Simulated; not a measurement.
# P_Mg (+1) in a 54-atom cell of MgO (Fm-3m), part 2 of 2

Aim: the structure, spin and electronic states of P_Mg in MgO (Fm-3m) with charge +1. The model is a cell of 54 host atoms with 1 Mg taken out and 1 P put in.

Plane-wave PAW DFT, r2SCAN; relaxation and single points of a defect supercell at fixed charge in a uniform background.

So far: Starting point; Relaxation, r2SCAN.

## Step 3: Single point on the relaxed structure

Level of this step: plane-wave PAW DFT, r2SCAN; single point of a charged defect supercell on the structure relaxed with r2SCAN; PAW set soft_1.

The relaxed structure is kept and the sampling changed to a 2×2×2 shifted mesh. This run also reports how far each state near the gap is spread.

The sampling is now a 2×2×2 shifted mesh.

File qp1.point/input.yaml:

```yaml
crystal:
  checkpoint: "../qp1.relax.run"
  host: checkpoint
total_charge: 1
basis:
  ecutwfc: 500
  xc_grid: 2
hamiltonian:
  xc: r2scan
  pseudopotentials: { kind: paw, paw: { folder: soft_1 } }
kpoints:
  mp_grid: { grid: [2, 2, 2], shift: [0.5, 0.5, 0.5] }
scf:
  occupations: { method: fermi_dirac, width: 0.01 }
  max_iter: 80
output:
  forces: true
  eigenvalues: true
  charged_corrections:
    epsilon: 3.24
    static_epsilon: 10.37
    defect_position: [0.666667, 0.666667, 0.333333]
  eigenstates: { localisation: true }
  populations: true
  band_densities: [{ bands: [v1, v1] }, { bands: [c1, c1] }]
  write_density: true
  write_potential: true
  volumetric_format: npy
checkpoint:
  read: "../qp1.relax.run"
  write: "../qp1.point.run"
  compress: false
  write_wavefunctions: false
  write_every: 100000
```

On the command line:

```bash
dft run input.yaml --threads 4 --pin off --max-ram 7536MiB --backend cpu --events-out ev --progress --plain --runs-dir out
```

Numbers of over 12 decimals in the logs are rounded to 6 here.

The program printed:

```text
[...]
crystal.checkpoint: the structure is that of <dir>, a `relax` run, at its step 14: its result, under r2scan at a charge of 1 e; 54 atoms read, 0 with a starting moment; crystal.structure_sha256 for this input is
[...]
Crystal: 54 atoms, lattice volume = 502.776 Å³
Basis set: ecut = 500 eV, 12675 PW (Γ), exchange–correlation on 144×144×144 points (8 copies of the dense FFT grid, shifted against one another)
Bands: 267, of which v1, the nominal top of the filled ones, is band 213 counted from 1 (212 counted from 0)
Symmetry: 1 space group operations
[...]
k-points: 4 of 8 (time reversal used)
[...]
SCF iter   7: F=-66291.686545 eV  HF=-66291.686545 eV  |F-HF|=1.02e-9  |Δ(HF+E_count)|=   8.15e-9  Δρ=1.14e-6  dr2=4.93e-9  dr2_τ=5.40e-10  ethr=2.35e-11  ⟨swp⟩=11.8  Hψ=6514  notcnv=0
SCF 1 converged in 7 iterations: F = -66291.686545 eV  dr2 = 4.93e-9
[...]
SCF converged after 7 iterations
Free energy (F): -66291.686545 eV
[...]
Internal energy: -66291.686545 eV  (E = F + TS)
E sigma→0 (E₀):  -66291.686545 eV
Fermi energy:    11.904139 eV
[...]
--- Forces (eV/Å), atoms counted from 1 ---
  atom   1  Mg    -0.00085017     0.00103904    -0.00953019
  atom   2  O     -0.00093742    -0.00146967     0.00210096
  [... 10 atoms left out ...]
  atom  13  Mg     0.01607654    -0.00094370    -0.01711199
  [... 14 atoms left out ...]
  atom  28  O     -0.04294648    -0.02663068    -0.16386000
  [... 3 atoms left out ...]
  atom  32  O     -0.01287350    -0.05472870    -0.00647563
  [... 1 atom left out ...]
  atom  34  O      0.14970802     0.02691083     0.03536419
  [... 2 atoms left out ...]
  atom  37  Mg     0.00041730     0.01318596    -0.01546696
  [... 6 atoms left out ...]
  atom  44  O     -0.05083551    -0.01247964    -0.01107377
  [... 1 atom left out ...]
  atom  46  O      0.02801333     0.15039062     0.01937377
  [... 2 atoms left out ...]
  atom  49  Mg     0.00899808     0.00763977    -0.00354547
  atom  50  O      0.01081953     0.00648540     0.04850744
  atom  51  P     -0.07364396    -0.06908923     0.07916821
  [... 3 atoms left out ...]
  max |Σ_I F_I| component: 9.56e-3 eV/Å
--- Charged-cell corrections in eV (Makov–Payne, q = +1.000 e, ε = 3.240 of the electrons, 10.370 with the ions) ---
[...]
E_corr1          = +0.807157  (monopole, q²α_M/2εL)
  F Makov-Payne    = n/a  (the rows are of the electrons' constant alone; dft place-levels tells what screens the charge)
[...]
--- Band table (eV) ---
[...]
[... further k-points left out ...]
--- Löwdin populations: 54 sites ---
  site symbol       q [e]
     0     Mg      8.4301
     1      O      7.4281
  [... 10 atoms left out ...]
    12     Mg      8.4315
  [... 14 atoms left out ...]
    27      O      7.0782
  [... 3 atoms left out ...]
    31      O      7.3760
  [... 1 atom left out ...]
    33      O      7.0789
  [... 2 atoms left out ...]
    36     Mg      8.4315
  [... 6 atoms left out ...]
    43      O      7.3762
  [... 1 atom left out ...]
    45      O      7.0790
  [... 2 atoms left out ...]
    48     Mg      8.4315
    49      O      7.3764
    50      P      3.9165
  [... 3 atoms left out ...]
  spilling = 0.008610 (of n_electrons = 426.000000)
--- Band densities, each state counted as filled ---
  window                                       electrons  max residual (eV)  cut levels
  bands: [v1, v1]                               2.000000             3.0e-9           0
  bands: [c1, c1]                               2.000000             1.6e-4           0
```

The job ended after 51 s (4 threads of Arm Neoverse V2, shared host; peak memory 3.4 GiB).

Reading the cycles: dr2 is the Hartree energy of the density residual (eV), the measure of convergence; HF is the Harris–Foulkes estimate of the energy, which meets the free energy F at convergence.

Under r2SCAN at a 2×2×2 shifted mesh the largest force component on this structure is 0.16 eV/Å, so it isn't at rest in these settings.

States next to the filling edge at the first k-point, on the run's own zero (eigenstates.tsv). The participation number counts the atoms that a state is spread over, of 54; bands count from 0.

| spin | band | energy (eV) | occupation | participation | largest share on | share |
| --- | --- | --- | --- | --- | --- | --- |
| both | 207 | 7.414 | 2.00 | 22.3 | O50 | 0.11 |
| both | 208 | 7.455 | 2.00 | 14.9 | O50 | 0.18 |
| both | 209 | 7.486 | 2.00 | 18.8 | O50 | 0.12 |
| both | 210 | 7.698 | 2.00 | 25.2 | O54 | 0.07 |
| both | 211 | 7.797 | 2.00 | 13.7 | O32 | 0.14 |
| both | 212 | 9.795 | 2.00 | 5.8 | P51 | 0.34 |
| both | 213 | 13.854 | 0.00 | 42.4 | P51 | 0.07 |
| both | 214 | 14.607 | 0.00 | 8.5 | P51 | 0.31 |
| both | 215 | 14.711 | 0.00 | 6.3 | P51 | 0.36 |
| both | 216 | 15.497 | 0.00 | 20.9 | P51 | 0.16 |
| both | 217 | 15.995 | 0.00 | 49.0 | P51 | 0.03 |

Under r2SCAN at the first k-point of a 2×2×2 shifted mesh, the highest filled state is spread over 6 of 54 atoms, and the lowest empty one, 4.06 eV above it, is spread over 42 of 54 atoms.

Valence electrons by atom (Löwdin), nearest atoms first, with the excess over far atoms of the same element, which can also hold differences between inequivalent host sites (the log counts sites from 0):

| atom | distance from the centre (Å) | electrons | excess |
| --- | --- | --- | --- |
| P51 | 0.33 | 3.917 | - |
| O46 | 1.91 | 7.079 | -0.342 |
| O28 | 1.92 | 7.078 | -0.343 |
| O34 | 1.92 | 7.079 | -0.342 |
| O44 | 2.28 | 7.376 | -0.045 |
| O50 | 2.28 | 7.376 | -0.045 |
| O32 | 2.29 | 7.376 | -0.045 |
| Mg13 | 2.90 | 8.432 | -0.002 |

Smooth density of the highest filled band in the ac plane at fractional y = 0.667, through the centre, with atoms of Mg and P within 0.45 Å of it.

Ten steps, logarithmic in the rise over the least value, from '0' (0.00 Å⁻³) to '9' (0.49 Å⁻³), each cell a mean:
```
0000000000000000000000000
0000000000000000000000000
0000000000000000000000000
0000000000000000000000000
0000000000000000000000000
0000000000000000000000000
0000000000000000000000000
0000000000000000000000000
0000000000000000000000000
0000000000000000000000000
0000000000000000000000000
0000000000000010000000000
0000000000000011100000000
0000000000000232232000000
0000000000001465466300000
0000000000000478888620000
0000000000000258999741000
0000000000000026898741000
0000000000000002566641000
0000000000000000123320000
0000000000000000000000000
0000000000000000000000000
0000000000000000000000000
0000000000000000000000000
```
Columns run along a (8.9 Å), rows up along c (8.9 Å). Atoms in or near the plane, at fractional coordinates: Mg at (0.99, 0.01), Mg at (0.00, 0.32), Mg at (0.00, 0.67), Mg at (0.33, 0.00), Mg at (0.33, 0.32), Mg at (0.32, 0.68), Mg at (0.67, 0.01), P at (0.65, 0.38), Mg at (0.67, 0.68).

Smooth density of the lowest empty band in the ac plane at fractional y = 0.667, through the centre, with atoms of Mg and P within 0.45 Å of it.

Ten steps, logarithmic in the rise over the least value, from '0' (0.001 Å⁻³) to '9' (0.074 Å⁻³), each cell a mean:
```
1122222111122222110111111
1122222210122222211111111
2222222211122222222221112
2222221111112111222221111
2211211111112211111111111
1111110111222211111111111
1111111221222221320111111
2112211221222221221111112
1122222112122222211222221
2223323322222223222333232
3333333332234444332333333
3333333433245676643233433
3322344443246888764223444
3322333343347898887423443
2222232223346898688743332
2222222212345799789864322
3312222233234578889875332
1111111111123356777875432
1111111111112224556665322
1111111111111112233443322
1101111111111110001122221
1111111111111110000001111
1122221111222210100000012
1122221121122221120011102
```
Columns run along a (8.9 Å), rows up along c (8.9 Å). Atoms in or near the plane, at fractional coordinates: Mg at (0.99, 0.01), Mg at (0.00, 0.32), Mg at (0.00, 0.67), Mg at (0.33, 0.00), Mg at (0.33, 0.32), Mg at (0.32, 0.68), Mg at (0.67, 0.01), P at (0.65, 0.38), Mg at (0.67, 0.68).

Electrostatic potential energy in the ac plane at fractional y = 0.667, through the centre, with atoms of Mg and P within 0.45 Å of it. With pseudopotentials it is smooth inside the atoms' cores, unlike the true potential.

Ten even steps from '_' (-81 eV) to '@' (12 eV), each cell a mean:
```
..--##@@@@@@%%++..__++%%@@@@@@##--..--%%@@@@@@%%--
****%%@@@@@@@@%%**++**%%@@@@@@@@%%****%%@@@@@@@@%%
@@@@@@@@@@@@@@@@@@%%%%@@@@@@@@@@@@@@@@@@@@@@@@@@@@
@@@@@@@@@@@@@@@@@@@@@@@@@@@@@@@@@@@@@@@@@@@@@@@@@@
@@@@@@@@@@@@@@@@@@@@@@@@@@@@@@%%@@@@@@@@@@@@@@@@@@
%%@@@@@@@@%%**++##@@@@@@@@@@%%****%%@@@@@@@@@@####
==##@@@@@@%%==..::**@@@@@@@@##::__--##@@@@@@%%++::
__--%%@@@@@@**..__::##@@@@@@%%==____==%%@@@@%%++__
__::**@@@@@@%%++..::##@@@@@@@@##--..==%%@@@@@@%%--
++++##@@@@@@@@%%##**%%@@@@@@@@@@%%####%%@@@@@@@@%%
@@%%@@@@@@@@@@@@@@@@@@@@@@@@@@@@@@@@@@@@@@@@@@@@@@
@@@@@@@@@@@@@@@@@@@@@@@@@@@@%%@@@@@@@@@@@@@@@@@@@@
@@@@@@@@@@@@@@@@@@@@@@@@@@%%##**##%%@@@@@@@@@@@@@@
%%@@@@@@@@@@%%##%%@@@@@@@@%%++====**%%@@@@@@@@%%##
==##@@@@@@@@**----##@@@@@@%%++======##@@@@@@%%**--
__--%%@@@@@@**..__::##@@@@@@##++====**%%@@@@@@++__
__..**@@@@@@%%==____++%%@@@@@@%%**++**%%@@@@@@%%--
++==##@@@@@@@@%%++==**%%@@@@@@@@@@%%%%@@@@@@@@@@%%
@@%%%%@@@@@@@@@@@@%%%%@@@@@@@@@@@@@@@@@@@@@@@@@@@@
@@@@@@@@@@@@@@@@@@@@@@@@@@@@@@@@@@@@@@@@@@@@@@@@@@
@@@@@@@@@@@@@@@@@@@@@@@@@@@@@@@@@@@@@@@@@@@@@@@@@@
%%@@@@@@@@@@%%##%%@@@@@@@@@@%%****%%@@@@@@@@%%##**
--##@@@@@@@@**::::**@@@@@@@@##--..==%%@@@@@@%%==..
__==%%@@@@@@**..__..##@@@@@@%%--____==%%@@@@%%==__
```
Columns run along a (8.9 Å; values clipped at the 3rd and 97th percentile), rows up along c (8.9 Å). Atoms in or near the plane, at fractional coordinates: Mg at (0.99, 0.01), Mg at (0.00, 0.32), Mg at (0.00, 0.67), Mg at (0.33, 0.00), Mg at (0.33, 0.32), Mg at (0.32, 0.68), Mg at (0.67, 0.01), P at (0.65, 0.38), Mg at (0.67, 0.68).

From the caveats of place-levels on the r2SCAN run of this state at a 2×2×2 shifted mesh, each cut to its opening words:

- charge +1: it parts from the run at its places by a charge that spreads by about 2.1 Å along one vector (1.3 Å or more is wide), by its potential at epsilon 3.24, taken [...]
- charge +1: its alignment with the host at atomic sites is doubtful: the cell is too small to show whether the defect's potential has decayed: take a larger one
- charge +1: the far atoms show a dipole or second moment of the defect's charge, for which the correction takes or leaves out 0.418 eV: further moments aren't read, and [...]

## Step 4: Results

```
charge                                                                 : +1
total moment                                                           : none, the run has no spin polarisation
energy gained in the first finished relaxation of this state as set up : 1.66 eV, from the randomly displaced start
largest displacement from the ideal sites                              : 0.34 Å
neighbours of P51                                                      : O 1.73, O 1.73, O 1.73, O 2.49, O 2.49, O 2.49 Å
move of P51 off its site                                               : 0.34 Å
highest filled state at the first k-point                              : spread over 6 of 54 atoms
lowest empty state at the first k-point                                : 4.06 eV above it, spread over 42 of 54 atoms
```

In words: At charge +1 the cell relaxes by 1.66 eV from its start (a figure that depends in part on that start) in its first finished relaxation; after the last one (r2SCAN) atoms stand up to 0.34 Å from the ideal sites; at the first k-point the highest filled state is spread over 6 of 54 atoms and the lowest empty one lies 4.06 eV above it. place-levels (r2SCAN) holds charge +1 at 0 μB, and puts (+2/+1) at 1.94 eV and (+1/0) at 4.62 eV above the valence top, with a gap of 5.68 eV. The energy fell by 1.659 eV from the randomly displaced start; against the sites as typed, P51 ends farthest off, by 0.34 Å, once the mean shift is taken out. Against a neutral run at the same places, place-levels reads the difference in charge as wide (2.14 Å where it is widest against the cell, wide from 1.26 Å); the carrier so read can be that of either run. Keep in mind: the images are only 8.9 Å apart; r2SCAN makes the gap too small and tends to spread out bound carriers; force components of up to 0.16 eV/Å remain in a run at the final settings.

[Logs are printed without paths, hosts, clocks, repeated set-up lines and the standing remarks that a program may print on its own settings, such as how far it seeks lower states.]

[Hosts, paths, dates, database ids (printed as entryN), source tags and the programs' standing remarks are cut or masked in the printed files.]

[A defect's name tells the site on which it was built; relaxed atoms can leave that site.]

[For some hosts the program warned that the k-mesh of the response run may be too coarse for force constants and the static dielectric constant; such warnings are not shown here.]
